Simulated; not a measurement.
# Mg_i (void) in GaN (P6_3mc), charge +1

One charge state (+1) of a interstitial in GaN (P6_3mc), run in a cell of 72 host atoms with 1 Mg put in.

Method: plane-wave PAW DFT, r2SCAN; relaxation and single points of a defect supercell at fixed charge in a uniform background.

## Step 1: Starting point

The cell holds 73 atoms: 36 Ga, 36 N and 1 Mg. Cell: a = 9.550 Å, b = 9.550 Å, c = 10.368 Å, α = 90.0°, β = 90.0°, γ = 120.0°. It derives from GaN (space group P6_3mc). Nearest the centre at fractional (0.667, 0.667, 0.094): Mg73 at 0.00 Å, N68 at 2.08 Å, Ga70 at 2.08 Å, N60 at 2.08 Å, Ga62 at 2.08 Å, N36 at 2.08 Å, Ga38 at 2.08 Å, N71 at 2.45 Å. The cell carries charge +1.

As a file:

```xyz
73
Lattice="9.5498 0.0000 0.0000 -4.7749 8.2704 0.0000 0.0000 0.0000 10.3677" Properties=species:S:1:pos:R:3 pbc="T T T"
Ga    1.5916    0.9189    2.5873
Ga    0.0000    1.8379    5.1792
N     1.5916    0.9189    4.5405
N     0.0000    1.8379    1.9486
Ga    1.5916    0.9189    7.7711
Ga    0.0000    1.8379   10.3630
N     1.5916    0.9189    9.7243
N     0.0000    1.8379    7.1324
Ga    0.0000    3.6757    2.5873
Ga   -1.5916    4.5947    5.1792
N     0.0000    3.6757    4.5405
N    -1.5916    4.5947    1.9486
Ga    0.0000    3.6757    7.7711
Ga   -1.5916    4.5947   10.3630
N     0.0000    3.6757    9.7243
N    -1.5916    4.5947    7.1324
Ga   -1.5916    6.4325    2.5873
Ga   -3.1833    7.3515    5.1792
N    -1.5916    6.4325    4.5405
N    -3.1833    7.3515    1.9486
Ga   -1.5916    6.4325    7.7711
Ga   -3.1833    7.3515   10.3630
N    -1.5916    6.4325    9.7243
N    -3.1833    7.3515    7.1324
Ga    4.7749    0.9189    2.5873
Ga    3.1833    1.8379    5.1792
N     4.7749    0.9189    4.5405
N     3.1833    1.8379    1.9486
Ga    4.7749    0.9189    7.7711
Ga    3.1833    1.8379   10.3630
N     4.7749    0.9189    9.7243
N     3.1833    1.8379    7.1324
Ga    3.1833    3.6757    2.5873
Ga    1.5916    4.5947    5.1792
N     3.1833    3.6757    4.5405
N     1.5916    4.5947    1.9486
Ga    3.1833    3.6757    7.7711
Ga    1.5916    4.5947   10.3630
N     3.1833    3.6757    9.7243
N     1.5916    4.5947    7.1324
Ga    1.5916    6.4325    2.5873
Ga    0.0000    7.3515    5.1792
N     1.5916    6.4325    4.5405
N     0.0000    7.3515    1.9486
Ga    1.5916    6.4325    7.7711
Ga    0.0000    7.3515   10.3630
N     1.5916    6.4325    9.7243
N     0.0000    7.3515    7.1324
Ga    7.9582    0.9189    2.5873
Ga    6.3665    1.8379    5.1792
N     7.9582    0.9189    4.5405
N     6.3665    1.8379    1.9486
Ga    7.9582    0.9189    7.7711
Ga    6.3665    1.8379   10.3630
N     7.9582    0.9189    9.7243
N     6.3665    1.8379    7.1324
Ga    6.3665    3.6757    2.5873
Ga    4.7749    4.5947    5.1792
N     6.3665    3.6757    4.5405
N     4.7749    4.5947    1.9486
Ga    6.3665    3.6757    7.7711
Ga    4.7749    4.5947   10.3630
N     6.3665    3.6757    9.7243
N     4.7749    4.5947    7.1324
Ga    4.7749    6.4325    2.5873
Ga    3.1833    7.3515    5.1792
N     4.7749    6.4325    4.5405
N     3.1833    7.3515    1.9486
Ga    4.7749    6.4325    7.7711
Ga    3.1833    7.3515   10.3630
N     4.7749    6.4325    9.7243
N     3.1833    7.3515    7.1324
Mg    3.1833    5.5136    0.9720
```

The host's dielectric constants go in as inputs: (5.83, 5.83, 6.02) for the electrons alone, (10.10, 10.10, 11.19) with the ions, computed on the host (DFPT, PBEsol, on the r2SCAN cell), and a cell off the functional's own equilibrium shifts the ionic part.

The cell's shortest repeat is 9.5 Å.

Spin is on, and the cell's moment is fixed at 1 μB.

## Step 2: Geometry, r2SCAN

Random displacements of about 0.05 Å break the site symmetry at the start, so that the relaxation can reach a distorted minimum if there is one. Forces are taken at one point at (¼, ¼, ¼). The cell holds 1 electron fewer than the neutral one, with a uniform background that keeps it neutral on the whole. The electron count is odd, so at least one spin is unpaired; this run locks the moment at 1 μB.

The input, qp1_M1.relax/input.yaml:

```yaml
crystal:
  lattice:
    - [9.54981763, 0.0, 0.0]
    - [-4.77490882, 8.27038467, 0.0]
    - [0.0, 0.0, 10.36766323]
  atoms:
    - { symbol: Ga, position: [0.22222222, 0.11111111, 0.24955312] }
    - { symbol: Ga, position: [0.11111111, 0.22222222, 0.49955312] }
    - { symbol: "N", position: [0.22222222, 0.11111111, 0.43794688] }
    - { symbol: "N", position: [0.11111111, 0.22222222, 0.18794688] }
    - { symbol: Ga, position: [0.22222222, 0.11111111, 0.74955312] }
    - { symbol: Ga, position: [0.11111111, 0.22222222, 0.99955312] }
    - { symbol: "N", position: [0.22222222, 0.11111111, 0.93794688] }
    - { symbol: "N", position: [0.11111111, 0.22222222, 0.68794688] }
    - { symbol: Ga, position: [0.22222222, 0.44444444, 0.24955312] }
    - { symbol: Ga, position: [0.11111111, 0.55555556, 0.49955312] }
    - { symbol: "N", position: [0.22222222, 0.44444444, 0.43794688] }
    - { symbol: "N", position: [0.11111111, 0.55555556, 0.18794688] }
    - { symbol: Ga, position: [0.22222222, 0.44444444, 0.74955312] }
    - { symbol: Ga, position: [0.11111111, 0.55555556, 0.99955312] }
    - { symbol: "N", position: [0.22222222, 0.44444444, 0.93794688] }
    - { symbol: "N", position: [0.11111111, 0.55555556, 0.68794688] }
    - { symbol: Ga, position: [0.22222222, 0.77777778, 0.24955312] }
    - { symbol: Ga, position: [0.11111111, 0.88888889, 0.49955312] }
    - { symbol: "N", position: [0.22222222, 0.77777778, 0.43794688] }
    - { symbol: "N", position: [0.11111111, 0.88888889, 0.18794688] }
    - { symbol: Ga, position: [0.22222222, 0.77777778, 0.74955312] }
    - { symbol: Ga, position: [0.11111111, 0.88888889, 0.99955312] }
    - { symbol: "N", position: [0.22222222, 0.77777778, 0.93794688] }
    - { symbol: "N", position: [0.11111111, 0.88888889, 0.68794688] }
    - { symbol: Ga, position: [0.55555556, 0.11111111, 0.24955312] }
    - { symbol: Ga, position: [0.44444444, 0.22222222, 0.49955312] }
    - { symbol: "N", position: [0.55555556, 0.11111111, 0.43794688] }
    - { symbol: "N", position: [0.44444444, 0.22222222, 0.18794688] }
    - { symbol: Ga, position: [0.55555556, 0.11111111, 0.74955312] }
    - { symbol: Ga, position: [0.44444444, 0.22222222, 0.99955312] }
    - { symbol: "N", position: [0.55555556, 0.11111111, 0.93794688] }
    - { symbol: "N", position: [0.44444444, 0.22222222, 0.68794688] }
    - { symbol: Ga, position: [0.55555556, 0.44444444, 0.24955312] }
    - { symbol: Ga, position: [0.44444444, 0.55555556, 0.49955312] }
    - { symbol: "N", position: [0.55555556, 0.44444444, 0.43794688] }
    - { symbol: "N", position: [0.44444444, 0.55555556, 0.18794688] }
    - { symbol: Ga, position: [0.55555556, 0.44444444, 0.74955312] }
    - { symbol: Ga, position: [0.44444444, 0.55555556, 0.99955312] }
    - { symbol: "N", position: [0.55555556, 0.44444444, 0.93794688] }
    - { symbol: "N", position: [0.44444444, 0.55555556, 0.68794688] }
    - { symbol: Ga, position: [0.55555556, 0.77777778, 0.24955312] }
    - { symbol: Ga, position: [0.44444444, 0.88888889, 0.49955312] }
    - { symbol: "N", position: [0.55555556, 0.77777778, 0.43794688] }
    - { symbol: "N", position: [0.44444444, 0.88888889, 0.18794688] }
    - { symbol: Ga, position: [0.55555556, 0.77777778, 0.74955312] }
    - { symbol: Ga, position: [0.44444444, 0.88888889, 0.99955312] }
    - { symbol: "N", position: [0.55555556, 0.77777778, 0.93794688] }
    - { symbol: "N", position: [0.44444444, 0.88888889, 0.68794688] }
    - { symbol: Ga, position: [0.88888889, 0.11111111, 0.24955312] }
    - { symbol: Ga, position: [0.77777778, 0.22222222, 0.49955312] }
    - { symbol: "N", position: [0.88888889, 0.11111111, 0.43794688] }
    - { symbol: "N", position: [0.77777778, 0.22222222, 0.18794688] }
    - { symbol: Ga, position: [0.88888889, 0.11111111, 0.74955312] }
    - { symbol: Ga, position: [0.77777778, 0.22222222, 0.99955312] }
    - { symbol: "N", position: [0.88888889, 0.11111111, 0.93794688] }
    - { symbol: "N", position: [0.77777778, 0.22222222, 0.68794688] }
    - { symbol: Ga, position: [0.88888889, 0.44444444, 0.24955312] }
    - { symbol: Ga, position: [0.77777778, 0.55555556, 0.49955312] }
    - { symbol: "N", position: [0.88888889, 0.44444444, 0.43794688] }
    - { symbol: "N", position: [0.77777778, 0.55555556, 0.18794688] }
    - { symbol: Ga, position: [0.88888889, 0.44444444, 0.74955312] }
    - { symbol: Ga, position: [0.77777778, 0.55555556, 0.99955312] }
    - { symbol: "N", position: [0.88888889, 0.44444444, 0.93794688] }
    - { symbol: "N", position: [0.77777778, 0.55555556, 0.68794688] }
    - { symbol: Ga, position: [0.88888889, 0.77777778, 0.24955312] }
    - { symbol: Ga, position: [0.77777778, 0.88888889, 0.49955312] }
    - { symbol: "N", position: [0.88888889, 0.77777778, 0.43794688] }
    - { symbol: "N", position: [0.77777778, 0.88888889, 0.18794688] }
    - { symbol: Ga, position: [0.88888889, 0.77777778, 0.74955312] }
    - { symbol: Ga, position: [0.77777778, 0.88888889, 0.99955312] }
    - { symbol: "N", position: [0.88888889, 0.77777778, 0.93794688] }
    - { symbol: "N", position: [0.77777778, 0.88888889, 0.68794688] }
    - { symbol: Mg, position: [0.666667, 0.666667, 0.09375] }
  host:
    repeats: [3, 3, 2]
    atoms:
      - { symbol: Ga, position: [0.66666667, 0.33333333, 0.49910624] }
      - { symbol: Ga, position: [0.33333333, 0.66666667, 0.99910624] }
      - { symbol: "N", position: [0.66666667, 0.33333333, 0.87589376] }
      - { symbol: "N", position: [0.33333333, 0.66666667, 0.37589376] }
total_charge: 1
basis:
  ecutwfc: 500
  xc_grid: 2
hamiltonian:
  xc: r2scan
  pseudopotentials: { kind: paw, paw: { folder: soft_1 } }
kpoints:
  mp_grid: { grid: [1, 1, 1], shift: [0.25, 0.25, 0.25] }
magnetization:
  spin_polarized: true
  initial_magnetization: 1
  spin_locking: { lock_magnetization: hard }
scf:
  occupations: { method: fixed }
  max_iter: 80
output:
  forces: true
  charged_corrections:
    epsilon: [5.83, 5.83, 6.02]
    static_epsilon: [10.1, 10.1, 11.19]
    defect_position: [0.666667, 0.666667, 0.09375]
relax:
  f_tol: 0.02
  max_steps: 80
  random_displacement: { amplitude: 0.05, seed: 1711 }
checkpoint:
  write: "../qp1_M1.relax.run"
  compress: false
  write_wavefunctions: true
  write_every: 100000
```

Command:

```bash
> dft run input.yaml --threads 4 --pin off --max-ram 15073MiB --backend cpu --events-out ev --progress --plain --runs-dir out
```

Numbers of over 12 decimals in the logs are rounded to 6 here.

The program printed:

```text
[... repeated set-up lines and file paths are left out, and long positions are rounded to six places ...]
Warning: This run holds its total moment fixed (magnetization.spin_locking.lock_magnetization: hard) and mixes its density by anderson or broyden (scf.mixing.algorithm, typed or taken by auto). [...]
Engine: dft, aarch64-unknown-linux-gnu
Pseudopotentials: kind: paw
Pseudopotential: Ga, paw, valence charge 13, recommended cutoff 500 eV (meta_gga), soft_1/Ga.paw
Pseudopotential: N, paw, valence charge 5, recommended cutoff 500 eV (meta_gga), soft_1/N.paw
Pseudopotential: Mg, paw, valence charge 10, recommended cutoff 500 eV (meta_gga), soft_1/Mg.paw
Functional definition: r2SCAN
  parameter k0 = 0.174
  parameter k1 = 0.065
  parameter a1 = 4.9479
  exchange = r2scan_x(k0 = k0, k1 = k1, a1 = a1)
  correlation = r2scan_c
Crystal: 73 atoms, lattice volume = 818.845 Å³
Basis set: ecut = 500 eV, 20899 PW (Γ), exchange–correlation on 144×144×160 points (8 copies of the dense FFT grid, shifted against one another)
Bands: 402, of which v1, the nominal top of the filled ones, is band 329 counted from 1 (328 counted from 0)
Symmetry: 1 space group operations
k-points: 1
Non-local potential: Ga, projectors of the file, l = 0: 2, l = 1: 2, l = 2: 3, l = 3: 1
Non-local potential: N, projectors of the file, l = 0: 2, l = 1: 2, l = 2: 1
Non-local potential: Mg, projectors of the file, l = 0: 3, l = 1: 2, l = 2: 1
PAW form: soft (Blöchl's): semilocal exchange-correlation on the pseudo side does not see the compensation charge
PAW frozen core: Ga, regenerated for the run's functional (the file was generated under x = pbe(κ = 0.804, μ = 0.219515), c = pbe(β = 0.066725))
PAW frozen core: N, regenerated for the run's functional (the file was generated under x = pbe(κ = 0.804, μ = 0.219515), c = pbe(β = 0.066725))
PAW frozen core: Mg, regenerated for the run's functional (the file was generated under x = pbe(κ = 0.804, μ = 0.219515), c = pbe(β = 0.066725))
PAW one-centre angular grid: Ga, 590 points (default); XC on 160 Gauss nodes
PAW one-centre angular grid: N, 302 points (default); XC on 160 Gauss nodes
PAW one-centre angular grid: Mg, 302 points (default); XC on 224 Gauss nodes
Initial density: superposition of atomic densities (chi_scale 0.1, normalization cell, long waves kept (reshape's long-wave potential 0.29 eV rms))
Starting moments: Σ|m| = 1 μB on 73 of 73 sites
Initial wavefunctions: pseudopotential atomic-orbital guess
Functional: x = r2scan, c = r2scan; τ floored in thin density (d = 2e-4 eV/Å³)
SCF iter   1: F=—  HF=-152298.655560 eV  |F-HF|=—  |Δ(HF+E_count)|=         —  Δρ=6.00e-2 (↑5.86e-2 ↓6.00e-2)  dr2=9.16e1  dr2_τ=2.52e0  dr2_m=5.65e-2  M=1.000 μB ∫|m|=1.026 μB  β_m=1.20  ethr=3.10e-3  ⟨swp⟩=5.0  Hψ=2293  notcnv=0  defer=140
preconditioner: auto → Resta (q_TF=auto, 2.630 Å⁻¹)  ε∞=4.4  [insulator: Δε(μ)=0.844 eV  Ē_g=17.983 eV  n_scr=236 (ndim 8)  ℏωp=33.1 eV  f_vac=0.000  ε∞_Penn≈4.4]
spin=Collinear: Resta preconditioning applied to the charge; magnetization (m = ρ↑ − ρ↓) channel mixes plain (no charge-response kernel on spin).
SCF iter   2: F=—  HF=-152283.046883 eV  |F-HF|=—  |Δ(HF+E_count)|=    1.56e1  Δρ=3.80e-2 (↑3.80e-2 ↓3.77e-2)  dr2=3.39e1  dr2_τ=1.25e-1  dr2_m=1.20e-3  M=1.000 μB ∫|m|=1.134 μB  β_m=1.20  ethr=3.10e-3  ⟨swp⟩=2.0  Hψ=1517  notcnv=0  defer=135  κ⁻¹=1.0e0(r=1)
SCF iter   3: F=—  HF=-152279.805159 eV  |F-HF|=—  |Δ(HF+E_count)|=    3.24e0  Δρ=1.68e-2 (↑1.64e-2 ↓1.68e-2)  dr2=5.22e0  dr2_τ=3.04e-2  dr2_m=5.03e-3  M=1.000 μB ∫|m|=1.161 μB  β_m=1.20  ethr=3.10e-3  ⟨swp⟩=2.5  Hψ=1320  notcnv=0  defer=142  κ⁻¹=7.9e-2(r=2)
SCF iter   4: F=—  HF=-152279.679721 eV  |F-HF|=—  |Δ(HF+E_count)|=   1.25e-1  Δρ=9.16e-3 (↑9.16e-3 ↓9.00e-3)  dr2=1.55e0  dr2_τ=1.50e-2  dr2_m=7.50e-4  M=1.000 μB ∫|m|=1.131 μB  β_m=1.20  ethr=7.95e-4  ⟨swp⟩=2.0  Hψ=883  notcnv=0  defer=142  κ⁻¹=1.0e-2(r=3)
SCF iter   5: F=—  HF=-152279.589854 eV  |F-HF|=—  |Δ(HF+E_count)|=   8.99e-2  Δρ=2.19e-3 (↑2.19e-3 ↓2.04e-3)  dr2=1.22e-1  dr2_τ=6.81e-4  dr2_m=1.95e-3  M=1.000 μB ∫|m|=1.118 μB  β_m=1.20  ethr=2.37e-4  ⟨swp⟩=2.0  Hψ=1103  notcnv=0  defer=143  κ⁻¹=5.8e-4(r=4)
SCF iter   6: F=—  HF=-152279.630394 eV  |F-HF|=—  |Δ(HF+E_count)|=   4.05e-2  Δρ=1.86e-3 (↑1.62e-3 ↓1.86e-3)  dr2=4.50e-2  dr2_τ=2.76e-4  dr2_m=2.89e-4  M=1.000 μB ∫|m|=1.130 μB  β_m=1.20  ethr=1.85e-5  ⟨swp⟩=3.0  Hψ=1325  notcnv=0  defer=143  κ⁻¹=2.6e-4(r=5)
SCF iter   7: F=—  HF=-152279.654626 eV  |F-HF|=—  |Δ(HF+E_count)|=   2.42e-2  Δρ=8.73e-4 (↑8.73e-4 ↓7.16e-4)  dr2=1.01e-2  dr2_τ=4.82e-5  dr2_m=2.45e-4  M=1.000 μB ∫|m|=1.131 μB  β_m=1.20  ethr=6.86e-6  ⟨swp⟩=3.0  Hψ=1320  notcnv=0  defer=143  κ⁻¹=1.3e-4(r=6)
SCF iter   8: F=—  HF=-152279.658004 eV  |F-HF|=—  |Δ(HF+E_count)|=   3.38e-3  Δρ=2.25e-4 (↑2.24e-4 ↓2.25e-4)  dr2=1.46e-3  dr2_τ=9.47e-6  dr2_m=8.00e-6  M=1.000 μB ∫|m|=1.128 μB  β_m=1.20  ethr=1.54e-6  ⟨swp⟩=2.0  Hψ=1321  notcnv=0  defer=143  κ⁻¹=2.1e-5(r=7)
SCF iter   9: F=—  HF=-152279.658531 eV  |F-HF|=—  |Δ(HF+E_count)|=   5.27e-4  Δρ=9.45e-5 (↑9.26e-5 ↓9.45e-5)  dr2=1.63e-4  dr2_τ=1.52e-6  dr2_m=6.46e-6  M=1.000 μB ∫|m|=1.127 μB  β_m=1.20  ethr=2.23e-7  ⟨swp⟩=2.0  Hψ=1461  notcnv=0  defer=139  κ⁻¹=3.4e-6(r=8)
[...]
relax step   6: F+E_penalty+E_count = -152284.45699242 eV  Δ(F+E_penalty+E_count) = -1.586e-7 eV  max|allowed force component| = 1.848e-2 eV/Å  Δτ_max = 0.0000 Å  (4 SCF iters, accepted)
NSCF: frozen V_eff on 1 k-points
the band table was solved once a step of the walk had ended and its energy, with any forces and stress, was formed, with the checks that follow a solve (3046 applications of the Hamiltonian). They found nothing against the state; [...]
iter 1 solved again at ethr=2.21e-12 eV; its pass at ethr=3.10e-3 eV (dr2=1.45e-8 eV) is discarded
SCF iter   1: F=—  HF=-152284.456992 eV  |F-HF|=—  |Δ(HF+E_count)|=         —  Δρ=8.54e-7 (↑8.54e-7 ↓8.26e-7)  dr2=1.43e-8  dr2_τ=5.81e-11  dr2_m=5.09e-11  M=1.000 μB ∫|m|=1.116 μB  β_m=1.20  ethr=2.21e-12  ⟨swp⟩=2.0  Hψ=2832  notcnv=0
SCF iter   2: F=-152284.456992 eV  HF=-152284.456992 eV  |F-HF|=9.02e-10  |Δ(HF+E_count)|=  7.86e-10  Δρ=6.28e-7 (↑6.20e-7 ↓6.28e-7)  dr2=8.52e-9  dr2_τ=3.23e-11  dr2_m=2.96e-12  M=1.000 μB ∫|m|=1.116 μB  ethr=2.18e-12  ⟨swp⟩=2.0  Hψ=1467  notcnv=0
SCF 7 converged in 2 iterations: F = -152284.456992 eV  dr2 = 8.52e-9
NSCF: frozen V_eff on 1 k-points
the band table was solved once a step of the walk had ended and its energy, with any forces and stress, was formed, with the checks that follow a solve (2240 applications of the Hamiltonian). They found nothing against the state; [...]
SCF converged after 2 iterations
Stability not checked: this state was not tested for a lower state beside it, because the mixer in use, unlike msr1, does not test its closes by its own steps (another_mixer; see scf.mixing.algorithm and scf.lower_state_search)
Magnetization: 1.0000 μB (329.0000 up, 328.0000 down)
Absolute magnetization: 1.0785 μB (∫|ρ↑−ρ↓|, with the PAW one-centre terms)
Spin contamination: 0.0004 ħ² per cell (⟨S²⟩ above its minimum at these occupations)
Per-site moments (μB) at R_I (Å): [(0.00124707, 0.798923), (0.00101711, 0.799109), (0.012239, 0.799109), [... 70 left out ...]
Free energy (F): -152284.456992 eV
Harris-Foulkes:  -152284.456992 eV  (|F-HF|=9.02e-10)
Internal energy: -152284.456992 eV  (E = F + TS)
E sigma→0 (E₀):  -152284.456992 eV
Fermi energy:    13.377562 (↑ 13.377562, ↓ 9.368006) eV
--- Per-component energies (eV) ---
  E_band       = -740.133106
  E_kinetic    = 8732.632884
  E_local      = -52109.064257  (includes V_loc(G=0)·N_el)
  E_nonlocal   = -1717.830503
  E_hartree    = 32735.428309
  E_xc         = -4196.790667
  E_vxc        = -5078.289508  (∫ρ·V_xc dr)
  E_paw        = -77384.887795  (= ΣΔE_a)
  E_vpaw       = -16315.476072  (= ΣTr[D̂ρ^β])
  E_aug_tail   = 0.000955  (compensation charges beyond the density's cutoff)
  E_vtau       = 277.036212  (kinetic-family band-sum trace: ∫τ·v_τ [+ j·A + Jᵃ·Aᵃ] dr)
  E_ewald      = -58319.345025
  E_core_change = -24.600893  (= ΣΔE_core)
  E_smearing   = -0.000000  (= −TS)
  E_closure    = 0.000000  (closes the sum)
  E_deformation_potential = 18.389901  (in the stress; not in F)
  Σ components = -152284.456992   (vs F -152284.456992, Δ=0.00e0)
--- Forces (eV/Å), atoms counted from 1 ---
  atom   1  Ga    -0.00357117     0.00079854    -0.00619512
  atom   2  Ga    -0.00057543     0.00129772    -0.00437049
  [... 33 atoms left out ...]
  atom  36  N      0.01558013     0.00895136     0.00177022
  [... 1 atom left out ...]
  atom  38  Ga    -0.01042105    -0.00639682     0.01858269
  [... 2 atoms left out ...]
  atom  41  Ga    -0.01451412     0.00566636    -0.01271450
  [... 18 atoms left out ...]
  atom  60  N     -0.01801130     0.00991559    -0.00059399
  [... 1 atom left out ...]
  atom  62  Ga     0.01090899    -0.00698152     0.01359150
  [... 2 atoms left out ...]
  atom  65  Ga     0.01310843     0.00967499    -0.01098545
  [... 2 atoms left out ...]
  atom  68  N     -0.00039408    -0.01787365     0.00128580
  [... 1 atom left out ...]
  atom  70  Ga     0.00176259     0.01176294     0.01511274
  atom  71  N      0.00140692     0.00384090    -0.01484523
  [... 1 atom left out ...]
  atom  73  Mg    -0.00153477    -0.00035759    -0.00777808
  max |Σ_I F_I| component: 6.00e-3 eV/Å
--- Charged-cell corrections in eV (Makov–Payne, q = +1.000 e, ε = [10.100, 10.100, 11.190]) ---
  F (periodic)     = -152284.456992  (uncorrected; the corrections below are reported, never added to it)
  E_corr1          = +0.209877  (monopole, q²α_M/2ε̄L, of the cell on which ε is isotropic)
  F Makov-Payne    = -152284.247115  (F + E_corr1; no measured alignment; for a localised charge, not one spread in a band: unchecked)
  no potential alignment in this run, which stands beside a crystal: run the host's input off dft write-host-input, and read the two finished runs by dft place-levels (neither reads a slab, a wire or a sheet, whose cell leaves a vacuum)
--- Band table (eV) ---
  k-point 0 ↑: bands = ["-67.8541", "-32.9970", "-32.9787", "-32.9776", [... 394 left out ...] "18.8637", "18.9376", "19.0815", "19.2294"]
  k-point 0 ↓: bands = ["-67.8530", "-32.9953", "-32.9769", "-32.9763", [... 394 left out ...] "18.9040", "18.9701", "19.1186", "19.2619"]
--- Relaxed structure (6 steps of the walk, 6 accepted, 0 SCFs on fresh bases) ---
  F+E_penalty+E_count = -152284.45699242 eV   max|allowed force component| = 1.848e-2 eV/Å
  atoms:
    - { symbol: Ga, position: [0.222827, 0.111321, 0.250339] }
    - { symbol: Ga, position: [0.111785, 0.222311, 0.496286] }
    [... 33 atoms left out ...]
    - { symbol: N, position: [0.447851, 0.557703, 0.184417] }
    [... 1 atom left out ...]
    - { symbol: Ga, position: [0.420396, 0.544122, 0.984600] }
    [... 2 atoms left out ...]
    - { symbol: Ga, position: [0.549751, 0.784375, 0.258486] }
    [... 18 atoms left out ...]
    - { symbol: N, position: [0.776613, 0.557573, 0.184584] }
    [... 1 atom left out ...]
    - { symbol: Ga, position: [0.790502, 0.543976, 0.984742] }
    [... 2 atoms left out ...]
    - { symbol: Ga, position: [0.901776, 0.784257, 0.258573] }
    [... 2 atoms left out ...]
    - { symbol: N, position: [0.776439, 0.886118, 0.184373] }
    [... 1 atom left out ...]
    - { symbol: Ga, position: [0.790171, 0.913774, 0.984461] }
    - { symbol: N, position: [0.884266, 0.775682, 0.941303] }
    [... 1 atom left out ...]
    - { symbol: Mg, position: [0.667116, 0.667000, 0.096366] }
```

The job ended after 8 min (4 threads of Arm Neoverse V1, shared host; peak memory 5 GiB).

(Continued in part 2 of 2.)

[Logs are printed without paths, hosts, clocks, repeated set-up lines and the standing remarks that a program may print on its own settings, such as how far it seeks lower states.]

[Hosts, paths, dates, database ids (printed as entryN), source tags and the programs' standing remarks are cut or masked in the printed files.]

[A defect's name tells the site on which it was built; relaxed atoms can leave that site.]

[For some hosts the program warned that the k-mesh of the response run may be too coarse for force constants and the static dielectric constant; such warnings are not shown here.]
